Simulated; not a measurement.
**Li2MnP2O7: paramagnetic NMR shifts**

How far does Mn shift the 7Li, 31P and 17O resonances of Li2MnP2O7 at 340 K?

Main program and level: unnamed code; DFT, PBEsol+U, plane-wave PAW, default files (PAW set soft_2), collinear spin, scalar-relativistic.

## (1) Starting point

The cell holds 24 atoms: 2 Mn, 4 P, 14 O and 4 Li. Cell: a = 6.816 Å, b = 7.255 Å, c = 8.212 Å, α = 63.8°, β = 65.5°, γ = 90.0°.

The cell is a computed entry of the Materials Project; it need not be the form that is stable at ambient conditions. The atoms were relaxed beforehand at this level of theory at fixed cell, with all moments parallel.

## (2) Saturated spin state

The hyperfine field is read from the state with all Mn moments parallel, which stands for the saturated paramagnet. A Hubbard U holds the open shell closer to the ion than the plain functional does, which changes how much spin reaches the ligands.

Input file input.yaml:

```yaml
crystal:
  lattice:
    - [6.816450345, 0.0, 0.0]
    - [0.0023288883, 7.2551717826, 0.0]
    - [3.4054422573, 3.6261283594, 6.5342325233]
  atoms:
    - { symbol: Mn, position: [0.999511736, 0.9994053569, 0.9997410752], spin: 5.0 }
    - { symbol: Mn, position: [0.0005478362, 0.4990865625, 0.0002624357], spin: 5.0 }
    - { symbol: P, position: [0.2032058688, 0.6376357668, 0.224658415] }
    - { symbol: P, position: [0.5723109077, 0.1379347078, 0.2245308069] }
    - { symbol: P, position: [0.4276967615, 0.8624419263, 0.7754740004] }
    - { symbol: P, position: [0.7968009357, 0.362318253, 0.7753417084] }
    - { symbol: O, position: [0.9302405387, 0.1916853331, 0.7663881113] }
    - { symbol: O, position: [0.3027080718, 0.0416550244, 0.7667360358] }
    - { symbol: O, position: [0.0697899296, 0.4581415817, 0.2335734977] }
    - { symbol: O, position: [0.6974497316, 0.3082214336, 0.2332818197] }
    - { symbol: O, position: [0.3024292202, 0.6921897129, 0.7667626419] }
    - { symbol: O, position: [0.9309975987, 0.5408550649, 0.7669410899] }
    - { symbol: O, position: [0.0689882792, 0.8078248191, 0.2331111833] }
    - { symbol: O, position: [0.6974277824, 0.9588055888, 0.2332099593] }
    - { symbol: O, position: [0.3323825588, 0.0586544128, 0.3831241586] }
    - { symbol: O, position: [0.2845966026, 0.5587018198, 0.3833465165] }
    - { symbol: O, position: [0.7154247596, 0.4421303431, 0.6166467191] }
    - { symbol: O, position: [0.6676169307, 0.9415821227, 0.6168685869] }
    - { symbol: O, position: [0.4193767151, 0.7499129691, 0.0001091357] }
    - { symbol: O, position: [0.5806252969, 0.2501337334, -0.0001064196] }
    - { symbol: Li, position: [0.2351585616, 0.235469202, 0.5293890012] }
    - { symbol: Li, position: [0.7646887855, 0.2648326396, 0.4706552602] }
    - { symbol: Li, position: [0.2352931174, 0.7353498444, 0.5297007003] }
    - { symbol: Li, position: [0.7647324735, 0.7650327813, 0.4702525606] }
magnetization:
  spin_polarized: true
kpoints:
  mp_grid: { grid: [4, 4, 4] }
scf:
  lower_state_search: "off"
  occupations: { method: fermi_dirac, width: 0.02 }
hamiltonian:
  xc: pbesol
  hubbard: [{ species: Mn, l: d, u_eff: 3.9 }]
output:
  efg:
    contact_densities: true
    quadrupole_moments_barn: { Mn: 0.33, O: -0.02558, Li: -0.0401 }
  forces: false
  write_density: true
  write_potential: true
  elf: true
  volumetric_format: npy
```

Run with:

```sh
dft run input.yaml --threads 4 --pin off --max-ram 16384MiB --backend cpu --events-out ev --progress --plain --runs-dir out
```

Numbers of over 12 decimals in the logs are rounded to 6 here.

Output:

```text
[a pick of lines, long numbers rounded; other set-up, energy and force rows are left out]
Functional definition: PBEsol
Crystal: 24 atoms, lattice volume = 323.147 Å³
Basis set: ecut = 420 eV, 6299 PW (Γ)
Symmetry: 1 space group operations
Magnetic group: BNS 1.1 (UNI 1), of the structure as read, at distance tolerance 6.9e-5 Å
k-points: 36 of 64 (time reversal used)
Functional: x = pbesol(κ = 0.804, μ = 0.123457), c = pbesol(β = 0.046)
SCF iter   1: F=—  HF=-19416.056771 eV  |F-HF|=—  |Δ(HF+E_count)|=         —  Δρ=3.06e-1 (↑9.44e-2 ↓3.06e-1)  dr2=6.93e2  dr2_m=4.21e1  M=1.983 μB ∫|m|=2.138 μB  β_m=0.30  ethr=3.10e-3  ⟨swp⟩=7.1  Hψ=34170  notcnv=0  defer=399
preconditioner: auto → Kerker (q_TF=auto, 2.390 Å⁻¹)  [metal: Δε(μ)=0.013 eV  Ē_g=15.130 eV  σ=0.020 eV  W_gap=0.16  n_scr=68 (ndim 8)  ℏωp=22.8 eV  f_vac=0.086  D(μ)=7.26/eV (n_scr^D=40)]
SCF iter   2: F=—  HF=-19386.219898 eV  |F-HF|=—  |Δ(HF+E_count)|=    2.98e1  Δρ=6.91e-2 (↑6.91e-2 ↓5.90e-2)  dr2=3.61e1  dr2_m=3.06e-1  M=10.000 μB ∫|m|=10.005 μB  β_m=0.30  ethr=3.10e-3  ⟨swp⟩=6.1  Hψ=20241  notcnv=0  defer=1518
preconditioner: auto → Resta (q_TF=auto, 2.390 Å⁻¹)  ε∞=3.2  [insulator: Δε(μ)=1.002 eV  Ē_g=15.275 eV  σ=0.020 eV  W_gap=1.00  n_scr=68 (ndim 8)  ℏωp=22.4 eV  f_vac=0.079  D(μ)=0.00/eV (n_scr^D=0)  ε∞_Penn≈3.2]
SCF iter   3: F=—  HF=-19377.574895 eV  |F-HF|=—  |Δ(HF+E_count)|=    8.65e0  Δρ=3.42e-2 (↑3.34e-2 ↓3.42e-2)  dr2=1.02e1  dr2_m=6.51e-2  M=10.000 μB ∫|m|=10.006 μB  β_m=0.30  ethr=3.10e-3  ⟨swp⟩=5.0  Hψ=15340  notcnv=0  defer=1437
SCF iter   4: F=—  HF=-19375.672408 eV  |F-HF|=—  |Δ(HF+E_count)|=    1.90e0  Δρ=2.00e-2 (↑1.61e-2 ↓2.00e-2)  dr2=2.84e0  dr2_m=9.04e-2  M=10.000 μB ∫|m|=10.008 μB  β_m=0.44  ethr=3.10e-3  ⟨swp⟩=3.0  Hψ=14595  notcnv=0  defer=1440
SCF iter   5: F=—  HF=-19375.683821 eV  |F-HF|=—  |Δ(HF+E_count)|=   1.14e-2  Δρ=8.21e-3 (↑6.69e-3 ↓8.21e-3)  dr2=4.99e-1  dr2_m=3.10e-2  M=10.000 μB ∫|m|=10.012 μB  β_m=0.66  ethr=1.95e-3  ⟨swp⟩=3.4  Hψ=13132  notcnv=0  defer=1437
SCF iter   6: F=—  HF=-19375.839024 eV  |F-HF|=—  |Δ(HF+E_count)|=   1.55e-1  Δρ=1.39e-3 (↑1.39e-3 ↓1.25e-3)  dr2=2.47e-2  dr2_m=1.69e-4  M=10.000 μB ∫|m|=10.018 μB  β_m=0.75  ethr=3.42e-4  ⟨swp⟩=4.3  Hψ=13159  notcnv=0  defer=1431
SCF iter   7: F=—  HF=-19375.856166 eV  |F-HF|=—  |Δ(HF+E_count)|=   1.71e-2  Δρ=1.12e-3 (↑1.12e-3 ↓1.06e-3)  dr2=1.34e-2  dr2_m=9.43e-5  M=10.000 μB ∫|m|=10.018 μB  β_m=0.67  ethr=1.69e-5  ⟨swp⟩=4.0  Hψ=12567  notcnv=0  defer=1431
SCF iter   8: F=—  HF=-19375.857669 eV  |F-HF|=—  |Δ(HF+E_count)|=   1.50e-3  Δρ=2.86e-4 (↑2.71e-4 ↓2.86e-4)  dr2=1.46e-3  dr2_m=2.52e-6  M=10.000 μB ∫|m|=10.018 μB  β_m=0.84  ethr=9.21e-6  ⟨swp⟩=3.2  Hψ=11627  notcnv=0  defer=1431
SCF iter   9: F=—  HF=-19375.860445 eV  |F-HF|=—  |Δ(HF+E_count)|=   2.78e-3  Δρ=7.90e-5 (↑7.90e-5 ↓7.80e-5)  dr2=1.13e-4  dr2_m=2.65e-7  M=10.000 μB ∫|m|=10.018 μB  β_m=0.87  ethr=1.00e-6  ⟨swp⟩=3.1  Hψ=10219  notcnv=0  defer=1431
SCF iter  10: F=—  HF=-19375.860621 eV  |F-HF|=—  |Δ(HF+E_count)|=   1.76e-4  Δρ=7.87e-5 (↑7.87e-5 ↓6.09e-5)  dr2=4.38e-5  dr2_m=1.27e-6  M=10.000 μB ∫|m|=10.018 μB  β_m=0.71  ethr=7.72e-8  ⟨swp⟩=3.0  Hψ=11458  notcnv=0  defer=1431
SCF iter  11: F=—  HF=-19375.860485 eV  |F-HF|=—  |Δ(HF+E_count)|=   1.36e-4  Δρ=1.67e-5 (↑1.67e-5 ↓1.32e-5)  dr2=3.14e-6  dr2_m=8.10e-8  M=10.000 μB ∫|m|=10.018 μB  β_m=0.86  ethr=3.00e-8  ⟨swp⟩=2.2  Hψ=11024  notcnv=0  defer=1431
SCF iter  12: F=—  HF=-19375.860492 eV  |F-HF|=—  |Δ(HF+E_count)|=   7.05e-6  Δρ=1.25e-5 (↑1.25e-5 ↓9.40e-6)  dr2=1.11e-6  dr2_m=3.35e-8  M=10.000 μB ∫|m|=10.018 μB  β_m=0.71  ethr=2.15e-9  ⟨swp⟩=2.9  Hψ=11492  notcnv=0  defer=1431
SCF iter  13: F=—  HF=-19375.860492 eV  |F-HF|=—  |Δ(HF+E_count)|=   1.98e-8  Δρ=3.40e-6 (↑3.40e-6 ↓2.56e-6)  dr2=1.32e-7  dr2_m=1.58e-9  M=10.000 μB ∫|m|=10.018 μB  β_m=0.69  ethr=7.58e-10  ⟨swp⟩=2.4  Hψ=11324  notcnv=0  defer=1431
SCF iter  14: F=-19375.860493 eV  HF=-19375.860493 eV  |F-HF|=2.11e-8  |Δ(HF+E_count)|=   1.97e-7  Δρ=1.44e-6 (↑1.44e-6 ↓9.60e-7)  dr2=1.58e-8  dr2_m=8.95e-10  M=10.000 μB ∫|m|=10.018 μB  ethr=6.85e-11  ⟨swp⟩=15.6  Hψ=42131  notcnv=0
SCF 1 converged in 14 iterations: F = -19375.860493 eV  dr2 = 1.58e-8
SCF converged after 14 iterations
Magnetization: 10.0000 μB (78.0000 up, 68.0000 down)
Absolute magnetization: 10.0189 μB (∫|ρ↑−ρ↓|, with the PAW one-centre terms)
Per-site moments (μB) at R_I (Å): [(4.069911, 0.848229), (4.069965, 0.848229), (0.00326724, 0.622074), (0.00326535, 0.622062), (0.00326574, 0.622055), (0.00326602, 0.622064), (0.020760, 0.637648), (0.020735, 0.637598), (0.020751, 0.637658), (0.020747, 0.637588), (0.020793, 0.637626), (0.020734, 0.637555), (0.020748, 0.637545), (0.020774, 0.637617), (0.00384854, 0.622062), (0.00384492, 0.622074), (0.00384415, 0.622064), (0.00384886, 0.622055), (0.000513222, 0.672217), (0.000514357, 0.672228), (0.000273544, 0.848193), (0.000273868, 0.848686), (0.000275762, 0.847935), (0.000275849, 0.847790)]
Free energy (F): -19375.860493 eV
Fermi energy:    4.675630 eV
--- PAW observables at the nuclei: V_zz in 10²¹ V/m², potentials from the cell's mean, atoms counted from 1 ---
  atom   1  Mn V_zz =   +17.053244   η = 0.0454   by run symmetry: allowed   C_q = +136.0740 MHz
[...]
atom   6  P  V_zz =    +4.981240   η = 0.6589   by run symmetry: allowed
            electrostatic potential = -1486.970361 V   contact ρ = 15950.250400 e/Å³   contact ρ_s (e/Å³): all electrons +0.202235, valence +0.198679
  atom   7  O  V_zz =    +8.382352   η = 0.5063   by run symmetry: allowed   C_q = -5.1847 MHz
            electrostatic potential = -618.034580 V   contact ρ = 2142.613956 e/Å³   contact ρ_s (e/Å³): all electrons +0.372842, valence +0.406523
  atom   8  O  V_zz =    +8.382470   η = 0.5061   by run symmetry: allowed   C_q = -5.1847 MHz
            electrostatic potential = -618.035534 V   contact ρ = 2142.616768 e/Å³   contact ρ_s (e/Å³): all electrons +0.373887, valence +0.407476
  atom   9  O  V_zz =    +8.385215   η = 0.5058   by run symmetry: allowed   C_q = -5.1864 MHz
            electrostatic potential = -618.034487 V   contact ρ = 2142.614131 e/Å³   contact ρ_s (e/Å³): all electrons +0.372457, valence +0.406133
  atom  10  O  V_zz =    +8.385425   η = 0.5057   by run symmetry: allowed   C_q = -5.1866 MHz
            electrostatic potential = -618.034588 V   contact ρ = 2142.614579 e/Å³   contact ρ_s (e/Å³): all electrons +0.374358, valence +0.407952
  atom  11  O  V_zz =    +8.386670   η = 0.5058   by run symmetry: allowed   C_q = -5.1873 MHz
            electrostatic potential = -618.035113 V   contact ρ = 2142.608183 e/Å³   contact ρ_s (e/Å³): all electrons +0.374281, valence +0.407966
  atom  12  O  V_zz =    +8.383485   η = 0.5073   by run symmetry: allowed   C_q = -5.1854 MHz
            electrostatic potential = -618.035209 V   contact ρ = 2142.613454 e/Å³   contact ρ_s (e/Å³): all electrons +0.374608, valence +0.408157
  atom  13  O  V_zz =    +8.381079   η = 0.5076   by run symmetry: allowed   C_q = -5.1839 MHz
            electrostatic potential = -618.034813 V   contact ρ = 2142.613186 e/Å³   contact ρ_s (e/Å³): all electrons +0.374945, valence +0.408513
  atom  14  O  V_zz =    +8.382921   η = 0.5065   by run symmetry: allowed   C_q = -5.1850 MHz
            electrostatic potential = -618.036066 V   contact ρ = 2142.610251 e/Å³   contact ρ_s (e/Å³): all electrons +0.373871, valence +0.407532
  atom  15  O  V_zz =    +8.065895   η = 0.1508   by run symmetry: allowed   C_q = -4.9889 MHz
            electrostatic potential = -618.558380 V   contact ρ = 2143.108960 e/Å³   contact ρ_s (e/Å³): all electrons +0.042597, valence +0.050168
  atom  16  O  V_zz =    +8.064155   η = 0.1515   by run symmetry: allowed   C_q = -4.9879 MHz
            electrostatic potential = -618.558825 V   contact ρ = 2143.109525 e/Å³   contact ρ_s (e/Å³): all electrons +0.042550, valence +0.050114
  atom  17  O  V_zz =    +8.063908   η = 0.1515   by run symmetry: allowed   C_q = -4.9877 MHz
            electrostatic potential = -618.558532 V   contact ρ = 2143.108703 e/Å³   contact ρ_s (e/Å³): all electrons +0.042551, valence +0.050113
  atom  18  O  V_zz =    +8.065047   η = 0.1508   by run symmetry: allowed   C_q = -4.9884 MHz
            electrostatic potential = -618.558424 V   contact ρ = 2143.109286 e/Å³   contact ρ_s (e/Å³): all electrons +0.042600, valence +0.050172
  atom  19  O  V_zz =   +12.881697   η = 0.5312   by run symmetry: allowed   C_q = -7.9676 MHz
            electrostatic potential = -617.042370 V   contact ρ = 2142.111468 e/Å³   contact ρ_s (e/Å³): all electrons +0.017274, valence +0.017581
  atom  20  O  V_zz =   +12.881883   η = 0.5313   by run symmetry: allowed   C_q = -7.9677 MHz
            electrostatic potential = -617.042698 V   contact ρ = 2142.111629 e/Å³   contact ρ_s (e/Å³): all electrons +0.017275, valence +0.017584
  atom  21  Li V_zz =    +0.175534   η = 0.9372   by run symmetry: allowed   C_q = -0.1702 MHz
            electrostatic potential = -166.254660 V   contact ρ = 92.894416 e/Å³   contact ρ_s (e/Å³): all electrons +0.003246, valence +0.003161
  atom  22  Li V_zz =    +0.175734   η = 0.9387   by run symmetry: allowed   C_q = -0.1704 MHz
            electrostatic potential = -166.250263 V   contact ρ = 92.893714 e/Å³   contact ρ_s (e/Å³): all electrons +0.003240, valence +0.003155
  atom  23  Li V_zz =    +0.177597   η = 0.9249   by run symmetry: allowed   C_q = -0.1722 MHz
            electrostatic potential = -166.256457 V   contact ρ = 92.894706 e/Å³   contact ρ_s (e/Å³): all electrons +0.003267, valence +0.003183
  atom  24  Li V_zz =    +0.177388   η = 0.9235   by run symmetry: allowed   C_q = -0.1720 MHz
            electrostatic potential = -166.260692 V   contact ρ = 92.895471 e/Å³   contact ρ_s (e/Å³): all electrons +0.003273, valence +0.003188
--- Band table (eV; the first three rows and the last of 72) ---
  k-point 0 ↑: bands = ["-77.2525", "-77.2521", "-46.4078", "-46.4038", "-46.0026", "-46.0017", "-45.9980", "-45.9975", "-39.7166", "-39.7129", "-39.7110", "-39.7075", "-18.3845", "-18.2585", "-17.1659", "-17.0628", "-15.8856", "-15.6938", "-15.3570", "-15.1443", "-15.1338", "-15.0855", "-14.9684", "-14.9622", "-14.9477", "-14.8755", "-6.7687", "-6.7679", "-5.0816", "-3.9604", "-3.8921", "-3.8124", "-3.5401", "-3.052 [...]
  k-point 1 ↑: bands = ["-77.2525", "-77.2521", "-46.4078", "-46.4038", "-46.0026", "-46.0017", "-45.9980", "-45.9975", "-39.7166", "-39.7129", "-39.7111", "-39.7075", "-18.3614", "-18.2851", "-17.1312", "-17.0945", "-15.8442", "-15.7416", "-15.3685", "-15.1317", "-15.1274", "-15.0921", "-14.9990", "-14.9656", "-14.8957", "-14.8862", "-6.8217", "-6.7319", "-5.0484", "-3.9490", "-3.8410", "-3.8171", "-3.6217", "-3.069 [...]
  k-point 2 ↑: bands = ["-77.2525", "-77.2521", "-46.4078", "-46.4038", "-46.0026", "-46.0017", "-45.9980", "-45.9975", "-39.7166", "-39.7129", "-39.7111", "-39.7075", "-18.3366", "-18.3096", "-17.1974", "-17.0205", "-15.8078", "-15.7946", "-15.3789", "-15.1201", "-15.1161", "-15.1035", "-15.0100", "-14.9596", "-14.8994", "-14.8684", "-6.8736", "-6.6951", "-5.0142", "-3.9347", "-3.8222", "-3.7817", "-3.6951", "-3.085 [...]
  k-point 35 ↓: bands = ["-72.3083", "-72.3082", "-41.6049", "-41.6049", "-41.1162", "-41.1161", "-41.1137", "-41.1135", "-39.7157", "-39.7121", "-39.7106", "-39.7071", "-18.3225", "-18.2739", "-17.1261", "-16.9847", "-15.8147", "-15.7235", "-15.1943", "-15.1734", "-15.0538", "-15.0229", "-14.9502", "-14.9074", "-14.8785", "-14.8197", "-6.7807", "-6.6903", "-4.4316", "-4.4064", "-3.4625", "-3.3471", "-2.7812", "-2.77 [...]
Occupation matrices written to <dir>
```

Run time: 2.5 min. Hardware: 4 threads of Arm Neoverse V1, shared host; peak memory 2.3 GiB.

The cell holds 10.00 μB on 2 Mn, so S = 2.50. The contact field is B = (2μ₀/3) μB ρ_s, 7.769 T for 1 e/Å³, and A_iso = γB/(2πS) sums over all ions. The valence part leaves out the polarisation of the shells that the files keep in the core (H has none; for Li and Na most or all inner electrons count as valence):

| site | atom | atoms in cell | links to Mn | field (T) | valence part (T) | A_iso (MHz) |
| --- | --- | --- | --- | --- | --- | --- |
| Li | 21 | 4 | 1 Mn through links of 96° (2) | 0.0252 | 0.0246 | 0.167 |
| P | 3 | 4 | 2 Mn through links of 123° (2) | 1.57 | 1.54 | 10.8 |
| O(1) | 7 | 5 | bonded to 1 Mn at 2.06 Å | 2.90 | 3.16 | -6.69 |
| O(2) | 10 | 3 | bonded to 1 Mn at 2.06 Å | 2.91 | 3.17 | -6.72 |
| O(3) | 15 | 4 | no Mn within 3.2 Å | 0.331 | 0.390 | -0.764 |
| O(4) | 19 | 2 | no Mn within 3.2 Å | 0.134 | 0.137 | -0.310 |

Spin density in the ac plane of the conventional cell at fractional y = 0.249, with atoms of Mn and O and Li within 0.2 Å of it.

Ten even steps from '0' (0.0 e/Å³) to '9' (7.5 e/Å³), each cell a mean:
```
0000000000000000000000000000000000000
0000000000000000000000000000000000000
0000000000000000000000000000000000000
0000000013100000000000000000000000000
0000000059500000000000000000000000000
0000000037300000000000000000000000000
0000000011000000000000000000000000000
0000000000000000000000000000000000000
0000000000000000000000000000000000000
0000000000000000000000000000000000000
0000000000000000000000000000000000000
0000000000000000000000000000000000000
0000000000000000000000000000000000000
0000000023100000000000000000000000000
0000000059500000000000000000000000000
0000000037300000000000000000000000000
0000000011000000000000000000000000000
0000000000000000000000000000000000000
0000000000000000000000000000000000000
0000000000000000000000000000000000000
```
Columns run along a (13.1 Å), rows up along c (7.3 Å), edges of the conventional cell, whose origin can differ from the input's. Atoms in or near the plane, at fractional coordinates: Mn at (0.25, 0.75), Mn at (0.25, 0.25), O at (0.56, 0.50), O at (0.56, 0.00), O at (0.94, 0.50), O at (0.94, 0.00), Li at (0.49, 0.75), Li at (0.01, 0.25), Li at (0.49, 0.25), Li at (0.01, 0.75).

(Continued in part 2 of 2.)

[Logs are printed without paths, hosts, clocks, repeated set-up lines and the standing remarks that a program may print on its own settings, such as how far it seeks lower states.]

[Hosts, paths, dates, database ids (printed as entryN), source tags and the programs' standing remarks are cut or masked in the printed files.]
